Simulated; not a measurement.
# O_i (4-fold void) in SiO2 (P4_2/mnm), charge 0, part 2 of 2

Aim: the structure, spin and electronic states of O_i (4-fold void) in SiO2 (P4_2/mnm) with charge 0. The model is a cell of 96 host atoms with 1 O put in.

Plane-wave PAW DFT, r2SCAN; relaxation and single points of a defect supercell.

So far. Step 2 (Relaxing the atoms, r2SCAN): Among the atoms that came to bonding distance: Si62–O97 1.66 Å (from 2.20); O68–O97 1.36 Å (from 1.66).

### Step 3. Single point

Level of this step: plane-wave PAW DFT, r2SCAN; single point of a neutral defect supercell on the structure relaxed with r2SCAN; PAW set soft_1.

Defect states can disperse in a cell of this size, so the energy is taken again at a 2×2×2 shifted mesh, on the relaxed structure. This run also reports how far each state near the gap is spread.

The sampling is now a 2×2×2 shifted mesh.

q0.point/input.yaml

```yaml
crystal:
  checkpoint: "../q0.relax.run"
  host: checkpoint
basis:
  ecutwfc: 500
  xc_grid: 2
hamiltonian:
  xc: r2scan
  pseudopotentials: { kind: paw, paw: { folder: soft_1 } }
kpoints:
  mp_grid: { grid: [2, 2, 2], shift: [0.5, 0.5, 0.5] }
scf:
  occupations: { method: fermi_dirac, width: 0.01 }
  max_iter: 80
output:
  forces: true
  eigenvalues: true
  charged_corrections:
    epsilon: [3.41, 3.41, 3.58]
    static_epsilon: [11.6, 11.6, 9.01]
    defect_position: [0.6875, 0.4375, 0.5625]
  eigenstates: { localisation: true }
  populations: true
  band_densities: [{ bands: [v1, v1] }, { bands: [c1, c1] }]
  write_density: true
  write_potential: true
  volumetric_format: npy
checkpoint:
  read: "../q0.relax.run"
  write: "../q0.point.run"
  compress: false
  write_wavefunctions: false
  write_every: 100000
```

Launch:

```
dft run input.yaml --threads 4 --pin off --max-ram 15073MiB --backend cpu --events-out ev --progress --plain --runs-dir out
```

Numbers of over 12 decimals in the logs are rounded to 6 here.

The log of the run:

```text
[...]
crystal.checkpoint: the structure is that of <dir>, a `relax` run, at its step 13: its result, under r2scan at a charge of 0 e; 97 atoms read, 0 with a starting moment; crystal.structure_sha256 for this input is
[...]
Crystal: 97 atoms, lattice volume = 747.688 Å³
Basis set: ecut = 500 eV, 18959 PW (Γ), exchange–correlation on 150×150×180 points (8 copies of the dense FFT grid, shifted against one another)
Bands: 356, of which v1, the nominal top of the filled ones, is band 259 counted from 1 (258 counted from 0)
Symmetry: 1 space group operations
[...]
k-points: 4 of 8 (time reversal used)
[...]
SCF iter   5: F=-57509.600493 eV  HF=-57509.600493 eV  |F-HF|=5.53e-8  |Δ(HF+E_count)|=   1.27e-7  Δρ=4.53e-6  dr2=1.00e-7  dr2_τ=1.51e-8  ethr=1.93e-11  ⟨swp⟩=22.8  Hψ=12941  notcnv=0
SCF 1 converged in 5 iterations: F = -57509.600493 eV  dr2 = 1.00e-7
[...]
SCF converged after 5 iterations
Free energy (F): -57509.600493 eV
[...]
Internal energy: -57509.600493 eV  (E = F + TS)
E sigma→0 (E₀):  -57509.600493 eV
Fermi energy:    13.823799 eV
[...]
--- Forces (eV/Å), atoms counted from 1 ---
  atom   1  Si    -0.00409542     0.00072623     0.00051701
  atom   2  Si     0.00838829     0.00319140    -0.00302797
  [... 28 atoms left out ...]
  atom  31  O      0.02604683     0.02148917     0.00590817
  [... 20 atoms left out ...]
  atom  52  Si     0.00699877    -0.00058840    -0.00320528
  [... 9 atoms left out ...]
  atom  62  Si     0.00922440     0.00527501    -0.00451984
  [... 5 atoms left out ...]
  atom  68  O      0.00388784     0.00680215     0.00034471
  [... 1 atom left out ...]
  atom  70  O      0.01824995    -0.02550341    -0.01365179
  [... 12 atoms left out ...]
  atom  83  O     -0.01186229     0.02451880     0.00013866
  [... 1 atom left out ...]
  atom  85  Si    -0.00470553     0.00038117    -0.00335334
  [... 1 atom left out ...]
  atom  87  Si     0.00525882    -0.00162183    -0.00402744
  [... 1 atom left out ...]
  atom  89  O     -0.02226929    -0.02412676    -0.00229029
  [... 7 atoms left out ...]
  atom  97  O     -0.00768146    -0.02506967     0.00761015
  max |Σ_I F_I| component: 7.64e-3 eV/Å
--- Band table (eV) ---
[...]
[... further k-points left out ...]
--- Löwdin populations: 97 sites ---
  site symbol       q [e]
     0     Si      2.3425
     1     Si      2.3400
  [... 28 atoms left out ...]
    30      O      6.7368
  [... 20 atoms left out ...]
    51     Si      2.3224
  [... 9 atoms left out ...]
    61     Si      2.3285
  [... 5 atoms left out ...]
    67      O      6.3309
  [... 1 atom left out ...]
    69      O      6.7390
  [... 12 atoms left out ...]
    82      O      6.7276
  [... 1 atom left out ...]
    84     Si      2.3426
  [... 1 atom left out ...]
    86     Si      2.3443
  [... 1 atom left out ...]
    88      O      6.7218
  [... 7 atoms left out ...]
    96      O      6.4084
  spilling = 0.011887 (of n_electrons = 518.000000)
--- Band densities, each state counted as filled ---
  window                                       electrons  max residual (eV)  cut levels
  bands: [v1, v1]                               2.000000             1.7e-9           0
  bands: [c1, c1]                               2.000000             4.1e-4           0
```

Run time: 2.2 min. Hardware: 4 threads of Arm Neoverse V2, shared host; peak memory 6.1 GiB; 8.6 min of CPU time.

Reading the cycles: dr2 is the Hartree energy of the density residual (eV), the measure of convergence; HF is the Harris–Foulkes estimate of the energy, which meets the free energy F at convergence.

Under r2SCAN at a 2×2×2 shifted mesh the largest force component on this structure is 0.03 eV/Å.

From eigenstates.tsv, first k-point; energies on the run's zero. The participation number counts the atoms that a state is spread over, of 97; bands count from 0.

```tsv
spin	band	energy (eV)	occupation	participation	largest share on	share
both	253	9.274	2.00	52.6	O53	0.04
both	254	9.365	2.00	46.6	O92	0.05
both	255	9.511	2.00	58.6	O92	0.04
both	256	9.739	2.00	12.5	O97	0.21
both	257	10.078	2.00	58.5	O89	0.04
both	258	10.536	2.00	3.9	O97	0.45
both	259	17.055	0.00	54.7	O97	0.07
both	260	17.132	0.00	5.0	O97	0.34
both	261	18.190	0.00	78.8	Si13	0.03
both	262	18.531	0.00	59.6	Si40	0.05
both	263	18.569	0.00	60.6	Si52	0.05
```

Under r2SCAN at the first k-point of a 2×2×2 shifted mesh, the highest filled state is spread over 4 of 97 atoms, and the lowest empty one, 6.52 eV above it, is spread over 55 of 97 atoms.

Valence electrons by atom (Löwdin), nearest atoms first, with the excess over far atoms of the same element, which can also hold differences between inequivalent host sites (the log counts sites from 0):

```tsv
atom	distance from the centre (Å)	electrons	excess
O97	1.01	6.408	-0.326
O89	1.69	6.722	-0.013
O83	1.70	6.728	-0.007
O70	1.94	6.739	0.004
O68	2.04	6.331	-0.404
Si85	2.17	2.343	0.003
Si87	2.24	2.344	0.004
Si62	2.32	2.329	-0.011
```

Smooth density of the highest filled band in the bc plane at fractional x = 0.687, through the centre, with atoms of O and Si within 0.45 Å of it.

Ten steps, logarithmic in the rise over the least value, from '0' (0.00 × 1e-1 Å⁻³) to '9' (9.01 × 1e-1 Å⁻³), each cell a mean:
```
0000000000000000000000000000
0000000000000000000000000000
0000000000000000000000000000
0000000000000000000000000000
0000000000000000000000000000
0000111000000110000000000000
0000035520011011000000000000
0012126993112211000000000000
0013433799741220000001200000
0001342136863001000000210000
0000121000343100000000010000
0000000000000000000000000000
0000000000000000000000000000
0000000000000121000000000000
0000000000000011000000000000
0000000000000012000000000000
0000000000000000000000000000
0000000000000000000000000000
0000000000000000000000000000
0000000000000000000000000000
0000000000000000000000000000
0000000000000000000000000000
0000000000000000000000000000
0000000000000000000000000000
```
Columns run along b (9.9 Å), rows up along c (11.8 Å). Atoms in or near the plane, at fractional coordinates: O at (0.03, 0.37), Si at (0.26, 0.77), O at (0.04, 0.87), O at (0.53, 0.37), O at (0.53, 0.88), O at (0.31, 0.64).

Smooth density of the lowest empty band in the bc plane at fractional x = 0.687, through the centre, with atoms of O and Si within 0.45 Å of it.

Ten steps, logarithmic in the rise over the least value, from '_' (0.0 Å⁻³) to '@' (1.3 Å⁻³), each cell a mean:
```
________________________________________________________
________________________________________________________
________________________________________________________
________________________________________________________
________________....____________________________________
______________..----..______________________....________
______..__..--::--==--..______________________..________
______..::..==##**##++--..______________________________
________::==--##@@%%##++::______________________________
__________::==--**##==--::..____________________________
____________..::..::::__________________________________
________________..______________________________________
________________________________________________________
________________________________________________________
______________....______________________________________
________________________________________________________
________________________________________________________
________________________________________________________
________________________________________________________
________________________________________________________
________________________________________________________
________________________________________________________
________________________________________________________
________________________________________________________
```
Columns run along b (9.9 Å), rows up along c (11.8 Å). Atoms in or near the plane, at fractional coordinates: O at (0.03, 0.37), Si at (0.26, 0.77), O at (0.04, 0.87), O at (0.53, 0.37), O at (0.53, 0.88), O at (0.31, 0.64).

Electrostatic potential energy in the bc plane at fractional x = 0.687, through the centre, with atoms of O and Si within 0.45 Å of it. With pseudopotentials it is smooth inside the atoms' cores, unlike the true potential.

Values in eV, 13 rows by 16 columns, each cell a mean:
```
 -1  11  10  -8  -5  12  13   1  -1  12  11  -6  -5  12  13   3
-18 -14   2  -8  -2  12  15   6 -18 -10   5   1   1  12  15   7
 14   9   6 -17 -23  -3  13  16  14   9   2 -21 -16   6  15  16
 13  13  13   6 -12  -4   9   9  11  12  11   2  -9   0  10  12
  2  -9  -1   2 -19 -22   5  11   4 -11  -6  -9  -7  11  13   7
  9 -13 -23  -5   6   0   8  16  12  -5 -21 -10   0  11  16  15
 14  11   3  -2   8  12  13  13  15  13   7  -5   6  12  13  13
-18   3  10  -4  -7  12  13  -6 -17   5  10  -1  -5  12  14  -5
 -2  -6   0 -12  -2  12  16  14  -2  -4   0 -13  -2  12  16  14
 14  13   8 -13 -22  -1  13  15  15  14   8 -12 -21  -1  13  15
  6   1   6  -1   0   5  10   7   7   3   8   1   2   7  10   6
  6 -17 -20  -9  -8  12  15  13   6 -17 -19  -9  -8  12  15  14
 15   7  -7  -4   8  13  15  16  15   7  -9  -6   8  13  15  16
```
Columns run along b (9.9 Å; values clipped at the 3rd and 97th percentile), rows up along c (11.8 Å). Atoms in or near the plane, at fractional coordinates: O at (0.03, 0.37), Si at (0.26, 0.77), O at (0.04, 0.87), O at (0.53, 0.37), O at (0.53, 0.88), O at (0.31, 0.64).

### Step 4. Results

| Property | Result |
| --- | --- |
| charge | 0 |
| total moment | none, the run has no spin polarisation |
| energy gained in the first finished relaxation of this state as set up | 13.72 eV, from the start as set up |
| largest displacement from the places given at the start | 1.00 Å |
| neighbours of O97 | O 1.36, Si 1.66, O 2.16, O 2.18, O 2.28, Si 2.40, O 2.42, O 2.44, Si 2.44 Å |
| highest filled state at the first k-point | spread over 4 of 97 atoms |
| lowest empty state at the first k-point | 6.52 eV above it, spread over 55 of 97 atoms |

**Reading.** At charge 0 the cell relaxes by 13.72 eV from its start (a figure that depends in part on that start) in its first finished relaxation; after the last one (r2SCAN) atoms stand up to 1.00 Å from the places given at the start; at the first k-point the highest filled state is spread over 4 of 97 atoms and the lowest empty one lies 6.52 eV above it. place-levels (r2SCAN) holds charge 0 at 0 μB (lowest) and 2 μB (2.34 eV over the lowest), and puts (+1/0) at 0.14 eV and (0/−1) at 3.35 eV (no change of the lowest state) above the valence top, with a gap of 6.53 eV. The energy fell by 13.725 eV from the randomly displaced start; against the sites as typed, O97 ends farthest off, by 1.00 Å, once the mean shift is taken out. O97 ends 1.01 Å from where it was put, so the defect's name tells the start alone. What this leaves open: r2SCAN makes the gap too small and tends to spread out bound carriers.

[Logs are printed without paths, hosts, clocks, repeated set-up lines and the standing remarks that a program may print on its own settings, such as how far it seeks lower states.]

[Hosts, paths, dates, database ids (printed as entryN), source tags and the programs' standing remarks are cut or masked in the printed files.]

[A defect's name tells the site on which it was built; relaxed atoms can leave that site.]

[For some hosts the program warned that the k-mesh of the response run may be too coarse for force constants and the static dielectric constant; such warnings are not shown here.]
